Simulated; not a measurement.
# From HSE06 to G0W0: CdMoO4 (I4_1/a), part 2 of 2

Aim: the quasiparticle gap of CdMoO4 (I4_1/a), starting from HSE06.

HSE06, then G0W0 on it, plane waves, PAW. Known limits of the many-body steps: finite bands, screening cutoff and k mesh; no spin-orbit coupling in G0W0; d shells not analysed.

So far. Step 2 (HSE06 levels on the mesh and at listed points): Over mesh and listed points the gap is 3.835 eV, from k = (0.000, 0.000, 0.100) to k = (0.250, 0.250, -0.250). The least direct gap found is 3.866 eV, at k = Γ. On the 4×4×4 mesh alone the same run gives 3.844 eV, so that mesh misses an edge of HSE06: 3.844 − 3.835 = +0.009 eV.

In doubt: masses and optical values from hybrid runs of this build are listed as unsure (step 3), which bears on the screening that GW takes from such a start.

## Step 3: The quasiparticle correction

G0W0 replaces the xc potential by a self-energy built once from the orbitals of the start. Levels are corrected in the window of bands that the input names, at points of the mesh.

This step: G0W0 on HSE06, plane waves, PAW.

input.yaml

```yaml
crystal:
  lattice:
    - [-2.578, 2.578, 5.598]
    - [2.578, -2.578, 5.598]
    - [2.578, 2.578, -5.598]
  atoms:
    - { symbol: Cd, position: [0.75, 0.25, 0.5] }
    - { symbol: Cd, position: [0.0, 0.0, 0.0] }
    - { symbol: Mo, position: [0.25, 0.75, 0.5] }
    - { symbol: Mo, position: [0.5, 0.5, 0.0] }
    - { symbol: O, position: [0.0069584136, 0.907320453, 0.5872757431] }
    - { symbol: O, position: [0.657320453, 0.57004471, 0.4003620394] }
    - { symbol: O, position: [0.32004471, 0.4196826705, 0.4127242569] }
    - { symbol: O, position: [0.1696826705, 0.2569584136, 0.5996379606] }
    - { symbol: O, position: [0.7430415864, 0.342679547, 0.9127242569] }
    - { symbol: O, position: [0.092679547, 0.67995529, 0.0996379606] }
    - { symbol: O, position: [0.42995529, 0.8303173295, 0.0872757431] }
    - { symbol: O, position: [0.5803173295, 0.9930415864, 0.9003620394] }
kpoints:
  mp_grid: { grid: [4, 4, 4] }
hamiltonian:
  xc: hse06
scf:
  occupations: { method: fixed }
gw:
  n_empty_bands: 816
  ecut_chi: 180.0
  qp_bands: [v4, c4]
  qp_kpoints: band_edges
  screening: { model: contour_deformation }
```

Launch:

```sh
$ dft run input.yaml --threads 3 --pin off --max-ram 92160MiB --backend cuda --events-out ev --progress --plain --runs-dir out --devices 1 --max-vram 13GiB
```

Numbers of over 12 decimals in the logs are rounded to 6 here.

Output:

```text
GPUs: using 1 of 1 available (devices: 1).
[...]
GPU FFT provider: cuFFT
GPU libraries: cuBLAS 13.8.2, cuFFT 12.4.0, cuSOLVER 12.3.4
Crystal: 12 atoms, lattice volume = 148.819 Å³
Basis set: ecut = 420 eV, 2899 PW (Γ)
Bands: 70, of which v1, the nominal top of the filled ones, is band 58 counted from 1 (57 counted from 0)
Symmetry: 8 space group operations
[...]
k-points: 14 of 64
[...]
GPU buffer pool allocated for 91125 grid points (all kernels)
[...]
SCF iter   1: F=—  HF=-30961.372690 eV  |F-HF|=—  |Δ(HF+E_count)|=         —  Δρ=2.86e-3  dr2=9.67e-3  ethr=1.77e-3  ⟨swp⟩=5.6  Hψ=4260  notcnv=0
[...]
SCF iter   4: F=-30961.376584 eV  HF=-30961.376525 eV  |F-HF|=5.93e-5  |Δ(HF+E_count)|=   2.38e-4  Δρ=2.95e-4  dr2=3.86e-5  ethr=6.30e-7  ⟨swp⟩=3.0  Hψ=2212  notcnv=0
SCF 1 stopped early in 4 iterations: F = -30961.376584 eV  dr2 = 3.86e-5
[...]
GPU FFT provider: cuFFT
GPU libraries: cuBLAS 13.8.2, cuFFT 12.4.0, cuSOLVER 12.3.4
[...]
GPU buffer pool allocated for 91125 grid points (all kernels)
[...]
Frozen-core exchange: fock
SCF iter   1: F=—  HF=-30970.339291 eV  |F-HF|=—  |Δ(HF+E_count)|=         —  Δρ=2.09e-2  dr2=1.13e0  ethr=3.33e-7  ⟨swp⟩=7.0  Hψ=5162  notcnv=0
[...]
SCF iter   7: F=-30970.157819 eV  HF=-30970.157855 eV  |F-HF|=3.65e-5  |Δ(HF+E_count)|=   3.62e-4  Δρ=1.23e-4  dr2=6.21e-5  ethr=1.74e-7  ⟨swp⟩=3.1  Hψ=2775  notcnv=0
SCF 2 stopped early in 7 iterations: F = -30970.157819 eV  dr2 = 6.21e-5
[...]
hybrid outer 1: dexx = +6.350e-2 eV, tail = 2.80e-4 eV
GPU FFT provider: cuFFT
GPU libraries: cuBLAS 13.8.2, cuFFT 12.4.0, cuSOLVER 12.3.4
GPU buffer pool allocated for 91125 grid points (all kernels)
[...]
Frozen-core exchange: fock
SCF iter   1: F=—  HF=-30970.157414 eV  |F-HF|=—  |Δ(HF+E_count)|=         —  Δρ=1.84e-4  dr2=8.42e-5  ethr=1.21e-6  ⟨swp⟩=3.0  Hψ=2254  notcnv=0
[...]
SCF iter   4: F=-30970.157402 eV  HF=-30970.157402 eV  |F-HF|=3.80e-8  |Δ(HF+E_count)|=   3.15e-8  Δρ=4.61e-6  dr2=5.41e-8  ethr=1.32e-10  ⟨swp⟩=3.0  Hψ=2311  notcnv=0
SCF 3 converged in 4 iterations: F = -30970.157402 eV  dr2 = 5.41e-8
[...]
NSCF: frozen V_eff on 14 k-points
Exchange-term sweep: 0 of 14 (spin, k) points
Exchange-term sweep: 1 of 14 (spin, k) points
Exchange-term sweep: 2 of 14 (spin, k) points
Exchange-term sweep: 3 of 14 (spin, k) points
Exchange-term sweep: 4 of 14 (spin, k) points
Exchange-term sweep: 5 of 14 (spin, k) points
Exchange-term sweep: 6 of 14 (spin, k) points
Exchange-term sweep: 7 of 14 (spin, k) points
Exchange-term sweep: 8 of 14 (spin, k) points
Exchange-term sweep: 9 of 14 (spin, k) points
Exchange-term sweep: 10 of 14 (spin, k) points
Exchange-term sweep: 11 of 14 (spin, k) points
Exchange-term sweep: 12 of 14 (spin, k) points
Exchange-term sweep: 13 of 14 (spin, k) points
Exchange-term sweep: 14 of 14 (spin, k) points
G₀W₀ screening: q 1/14
[... further progress lines ...]
[...]
Free energy (F): -30970.157402 eV
Frozen-core exchange: fock
[...]
Internal energy: -30970.157402 eV  (E = F + TS)
E sigma→0 (E₀):  -30970.157402 eV
Fermi energy:    7.796903 eV
[...]
--- Band table (eV; the first three rows and the last of 14) ---
  k-point 0: bands = [... 54 lower, 7.2349, 7.5543, 7.7969, 7.7969, 11.6628, 12.8677, 13.2716, 13.2984, ... 1 higher]
  k-point 1: bands = [... 54 lower, 7.2127, 7.3078, 7.3449, 7.7311, 12.3547, 13.0638, 13.1987, 13.3205, ... 1 higher]
  k-point 2: bands = [... 54 lower, 7.1949, 7.1949, 7.2695, 7.2695, 13.1039, 13.1039, 13.2858, 13.2858, ... 1 higher]
  k-point 13: bands = [... 54 lower, 7.5785, 7.5785, 7.6919, 7.6919, 11.9298, 11.9298, 13.2556, 13.2556, ... 1 higher]
  guard bands above this table: 7 of the run's 70 bands. The solve was not asked for them (output.publish_guard_bands: true or output.eigenvalues: true publishes all)
--- G₀W₀: contour deformation, 6 samples at zero and on the imaginary axis and 2 off it, 64 q-points, 816 empty bands' worth ---
  eigenvalues of the whole cell's RPA ε∞ on this k-mesh (on a slab, of 1 + 4πα/V) = 3.7228, 3.8010, 3.8010; static W/v taken at q = 0 is 0.264644
  gw.qp_kpoints: band_edges: 12 of 14 stored k-points solved, in 1 pass; an edge of the gap read off the rows below is read off those points alone
    valence top: of the k-points left out ik 2 came nearest to being solved in a further pass, in band 57 (counted from 1, as in the quasiparticle table): it holds the edge there only if its correction is more favourable than any solved in that band by at least 0.526 eV; those differ by 0.036 eV
    conduction bottom: of the k-points left out ik 2 came nearest to being solved in a further pass, in band 60 (counted from 1, as in the quasiparticle table): it holds the edge there only if its correction is more favourable than any solved in that band by at least 1.460 eV; those differ by 0.192 eV
    ik  band        ε_KS         Σx   Σc(E_QP)       V_xc       Z   E_QP_lin       E_QP  E_QP is
     0    55      7.2349   -26.0873     3.8122   -22.2682  0.7708     7.2280     7.2280  root
     0    56      7.5543   -26.2709     3.9151   -22.3775  0.7694     7.5760     7.5760  root
     0    57      7.7969   -26.2820     3.9359   -22.3782  0.7692     7.8290     7.8290  root
     0    58      7.7969   -26.2820     3.9359   -22.3782  0.7692     7.8290     7.8290  root
     0    59     11.6628   -14.0457    -4.3845   -19.0691  0.8144    12.3048    12.3017  root
     0    60     12.8677   -15.7179    -4.3820   -20.8911  0.7990    13.6645    13.6589  root
     0    61     13.2716   -15.3469    -4.2722   -20.3529  0.7945    14.0106    14.0053  root
     0    62     13.2984   -16.5284    -4.2487   -21.6187  0.7924    14.1467    14.1400  root
     1    55      7.2127   -25.9233     3.9715   -21.9524  0.7667     7.2134     7.2134  root
     1    56      7.3078   -25.9460     3.9986   -21.9570  0.7670     7.3175     7.3175  root
     1    57      7.3449   -26.3217     3.8497   -22.4704  0.7709     7.3433     7.3433  root
     1    58      7.7311   -26.6273     3.9438   -22.7125  0.7700     7.7601     7.7601  root
     1    59     12.3547   -15.0195    -4.3913   -20.1303  0.8030    13.0786    13.0741  root
     1    60     13.0638   -15.9039    -4.3879   -21.0968  0.7965    13.8749    13.8689  root
     1    61     13.1987   -16.1749    -4.3192   -21.3083  0.7909    14.0194    14.0129  root
     1    62     13.3205   -15.9966    -4.3253   -21.1230  0.7946    14.1278    14.1217  root
     3    55      7.1343   -26.4268     3.9043   -22.5092  0.7708     7.1210     7.1210  root
     3    56      7.5036   -26.1494     3.9279   -22.2349  0.7688     7.5170     7.5170  root
     3    57      7.6055   -26.2129     3.9429   -22.2964  0.7683     7.6319     7.6320  root
     3    58      7.7151   -26.4412     3.9088   -22.5546  0.7704     7.7373     7.7374  root
     3    59     12.0620   -14.5241    -4.3948   -19.5996  0.8084    12.7465    12.7428  root
     3    60     12.9141   -15.4212    -4.3627   -20.5439  0.8010    13.6792    13.6741  root
     3    61     13.1096   -15.4565    -4.3222   -20.5351  0.7988    13.8713    13.8661  root
     3    62     13.3015   -16.4521    -4.3281   -21.6181  0.7896    14.1464    14.1394  root
     4    55      7.0109   -26.1153     3.9888   -22.1124  0.7675     6.9968     6.9968  root
     4    56      7.2859   -25.8719     3.9020   -21.9775  0.7678     7.2935     7.2935  root
     4    57      7.2985   -26.3993     3.8816   -22.5168  0.7714     7.2975     7.2975  root
     4    58      7.5428   -26.3661     3.9646   -22.4240  0.7683     7.5654     7.5654  root
     4    59     12.8409   -15.7441    -4.3925   -20.9127  0.7950    13.6228    13.6170  root
     4    60     13.0126   -15.7510    -4.3562   -20.8838  0.7966    13.7949    13.7893  root
     4    61     13.1628   -16.1038    -4.3286   -21.2345  0.7940    13.9710    13.9649  root
     4    62     13.2504   -16.1976    -4.3130   -21.3385  0.7933    14.0848    14.0782  root
     5    55      7.2007   -26.2717     3.9597   -22.3141  0.7683     7.2028     7.2028  root
     5    56      7.2485   -25.8133     3.9941   -21.8255  0.7661     7.2547     7.2547  root
     5    57      7.4419   -26.4670     3.8776   -22.5979  0.7711     7.4503     7.4504  root
     5    58      7.5123   -26.3559     3.9076   -22.4689  0.7695     7.5329     7.5329  root
     5    59     12.7545   -15.6478    -4.3989   -20.8204  0.7953    13.5339    13.5282  root
     5    60     13.0634   -15.6455    -4.3397   -20.7654  0.7997    13.8492    13.8437  root
     5    61     13.2078   -15.9470    -4.3008   -21.0533  0.7959    14.0194    14.0133  root
     5    62     13.2260   -16.5172    -4.3389   -21.6812  0.7883    14.0581    14.0512  root
[...]
12    59     12.4626   -14.6776    -4.3564   -19.7297  0.8065    13.1624    13.1583  root
    12    60     12.6999   -15.1224    -4.3669   -20.2079  0.8034    13.4230    13.4184  root
    12    61     13.1536   -16.2529    -4.3123   -21.3871  0.7932    13.9818    13.9754  root
    12    62     13.2751   -16.4975    -4.3237   -21.6568  0.7906    14.1175    14.1106  root
    13    55      7.5785   -26.4281     3.8651   -22.5713  0.7709     7.5868     7.5868  root
    13    56      7.5785   -26.4281     3.8651   -22.5713  0.7709     7.5868     7.5868  root
    13    57      7.6919   -26.1166     3.9297   -22.2208  0.7679     7.7258     7.7258  root
    13    58      7.6919   -26.1166     3.9297   -22.2208  0.7679     7.7258     7.7258  root
    13    59     11.9298   -13.7204    -4.4093   -18.7423  0.8172    12.5452    12.5424  root
    13    60     11.9298   -13.7204    -4.4093   -18.7423  0.8172    12.5452    12.5424  root
    13    61     13.2556   -16.5223    -4.3209   -21.6793  0.7914    14.0985    14.0917  root
    13    62     13.2556   -16.5223    -4.3209   -21.6793  0.7914    14.0985    14.0917  root
```

The job ended after 4 min (1 × NVIDIA H100 80GB HBM3 (shared by 6 runs) with 3 threads of AMD EPYC 7R13 (Zen 3), shared host; peak memory 4.1 GiB).

Numbers from this step:

* bands summed: 874
* RPA ε∞ on this mesh (eigenvalues): 3.723, 3.801, 3.801
* plane waves in the screening matrix: 833
* q-points in the mesh: 64
* G0W0 gap over the corrected points: 4.428 eV
* k of the valence top: 0, 0, 0
* k of the conduction bottom: 0.25, 0.25, -0.25
* starting gap on the mesh: 3.844 eV
* Z at the valence top: 0.7692
* Z at the conduction bottom: 0.8174
* least direct G0W0 gap over the corrected points: 4.473 eV

Over 12 of 14 irreducible mesh points the G0W0 gap is 4.428 eV, from k = Γ to k = (0.250, 0.250, -0.250). The HSE06 gap of this run on the mesh is 3.844 eV. The two states that bound the G0W0 gap lie that far apart at the start, so the correction of the gap is 4.428 − 3.844 = +0.584 eV.

Labels follow the order of the start: v1 is the top filled band, c1 the lowest empty one; levels that stay degenerate share a row, the window can cut a multiplet, doubted levels are not marked in this list, bands outside the window were not corrected, and the list may be a part of the corrected levels. The levels before and after the correction (eV, zero at the valence-band top of each column):

```tsv
	conduction bottom	valence top
HSE06	3.84	0.00
G0W0	4.43	0.00
```

```tsv
	level	occupation	energy (eV)
HSE06	Γ v3	2	-0.243
HSE06	Γ v2-v1	2	0.000
HSE06	Γ c1	0	3.866
HSE06	Γ c2	0	5.071
HSE06	Γ c3	0	5.475
HSE06	(0.25 0.25 -0.25) v3	2	-0.091
HSE06	(0.25 0.25 -0.25) v2-v1	2	-0.068
HSE06	(0.25 0.25 -0.25) c1	0	3.844
HSE06	(0.25 0.25 -0.25) c2	0	4.878
HSE06	(0.25 0.25 -0.25) c3	0	5.264
G0W0	Γ v3	2	-0.253
G0W0	Γ v2-v1	2	0.000
G0W0	Γ c1	0	4.473
G0W0	Γ c2	0	5.830
G0W0	Γ c3	0	6.176
G0W0	(0.25 0.25 -0.25) v3	2	-0.096
G0W0	(0.25 0.25 -0.25) v2-v1	2	-0.073
G0W0	(0.25 0.25 -0.25) c1	0	4.428
G0W0	(0.25 0.25 -0.25) c2	0	5.536
G0W0	(0.25 0.25 -0.25) c3	0	6.003
```

The parts of the quasiparticle energy for the two states that bound the G0W0 gap, in eV on the run's own scale (QP = start + Σx + Σc − Vxc, with Σc at the quasiparticle energy):

```tsv
edge	k	band	start	Σx	Σc	Vxc	Z	QP
valence top	Γ	57	7.797	−26.282	3.936	−22.378	0.769	7.829
conduction bottom	(0.250, 0.250, -0.250)	59	11.641	−13.722	−4.423	−18.761	0.817	12.257
```

For a hybrid start, Vxc holds its share of exact exchange.

## Step 4: The runs together

Each gap is the least one over the points named; times are wall times on shared hosts, not benchmarks. A G0W0 time includes the run's own self-consistent start. Runs with listed points see these and the mesh alone, so an edge that moves elsewhere is missed.

```tsv
level	mesh	files, cutoff	bands summed, screening	points	gap (eV)	valence top	conduction bottom	least direct gap (eV)	time
HSE06	4×4×4	soft_2 PAW, 420 eV	-	mesh and listed points	3.835	(0.000, 0.000, 0.100)	(0.250, 0.250, -0.250)	3.866	51 s
G0W0@HSE06	4×4×4	soft_2 PAW, 420 eV	874, 180 eV	12 of 14 irreducible mesh points	4.428	Γ	(0.250, 0.250, -0.250)	4.473	4 min
```

## Step 5: Results

```
HSE06 gap over mesh and listed points                : 3.835 eV, from k = (0.000, 0.000, 0.100) to k = (0.250, 0.250, -0.250)
G0W0@HSE06 gap over 12 of 14 irreducible mesh points : 4.428 eV, from k = Γ to k = (0.250, 0.250, -0.250)
GW settings                                          : 4×4×4 mesh, 816 empty bands, screening to 180 eV
known limits                                         : finite bands, screening cutoff and k mesh; no spin-orbit coupling in G0W0; d shells not analysed
```

In words: Over 12 of 14 irreducible mesh points the G0W0 gap is 4.428 eV, from k = Γ to k = (0.250, 0.250, -0.250). The HSE06 gap of this run on the mesh is 3.844 eV. The two states that bound the G0W0 gap lie that far apart at the start, so the correction of the gap is 4.428 − 3.844 = +0.584 eV. The valence state moves by 7.829 − 7.797 = +0.032 eV and the conduction state by 12.257 − 11.641 = +0.616 eV, on the run's own scale; how far single levels stand from their limit in bands is not shown. Over mesh and listed points, HSE06 puts the valence top at k = (0.000, 0.000, 0.100), where no G0W0 correction was computed. The G0W0 gap over the whole zone is therefore not known from this run; at its settings it can only be equal to or under the 4.428 eV found, and no correction is carried over from another point. For the start itself the gap is 3.835 eV over mesh and listed points and 3.844 eV on the mesh of the G0W0 run. No second run with other bands and screening cutoff is shown, so the distance to the basis limit is not known. On another start, G0W0@LDA runs of this series (4×4×4 mesh, soft_2 PAW; not shown as steps) give 3.960 eV with 192 bands and 54 eV, 3.820 eV with 437 bands and 108 eV and 3.882 eV with 874 bands and 180 eV. G0W0 on other starts in this series, not shown as steps and not all at these settings: 3.882 eV on LDA (4×4×4, soft_2 PAW, 874 bands, 180 eV). Two runs of this series at another level, not shown as steps, test spin-orbit coupling. LDA+SOC against LDA: 2.290 − 2.290 = +0.000 eV, with the same mesh, set of files (read in its fully relativistic form for the spin-orbit run) and cutoff, and both edges at the same k points. The spin-orbit run sees mesh and listed points alone, so its gap is an upper bound: the coupling can move an edge off these points, and the change over the zone, its sign included where it is small, is not known. What spin-orbit coupling does to the G0W0 levels was not computed, so no sum with the G0W0 gap is formed. The G0W0 runs are scalar-relativistic. One-shot GW is known to converge slowly in bands for compounds with shallow d shells. The cell holds Cd; the filling of the d shell and its place against the gap were not analysed here. No pair of G0W0 runs that differ in the mesh alone is shown (4×4×4 is a supercell whose nearest images lie 21 Å apart), so the error from the mesh is not known here. G0W0 is shown with one set of atomic data (soft_2 PAW), so the error from the files is not known here.

[Paths, hosts, dates, memory and timing lines, banners, echoed tables and standing remarks are left out of the program output.]

[Logs are printed without paths, hosts, clocks, repeated set-up lines and the standing remarks that a program may print on its own settings, such as how far it seeks lower states.]

[Runs of the session that timed out or met a known fault of the program may be left out.]

[Cells called generated may have been cut or substituted from an entry of the Crystallography Open Database or the Materials Project.]

[Hosts, paths, dates, database ids (printed as entryN), source tags and the programs' standing remarks are cut or masked in the printed files.]

[Where an RPA ε∞ is given, it is that of the G0W0 mesh and is not shown converged in it. Names of k-points follow the symmetry that the program found, which can be lower than the space group named. Band edges on a path are those of the sampled points; other points can move an edge, and change direct to indirect where valleys lie close.]

[Hybrid gaps are those of their k-mesh and are not shown converged in it.]
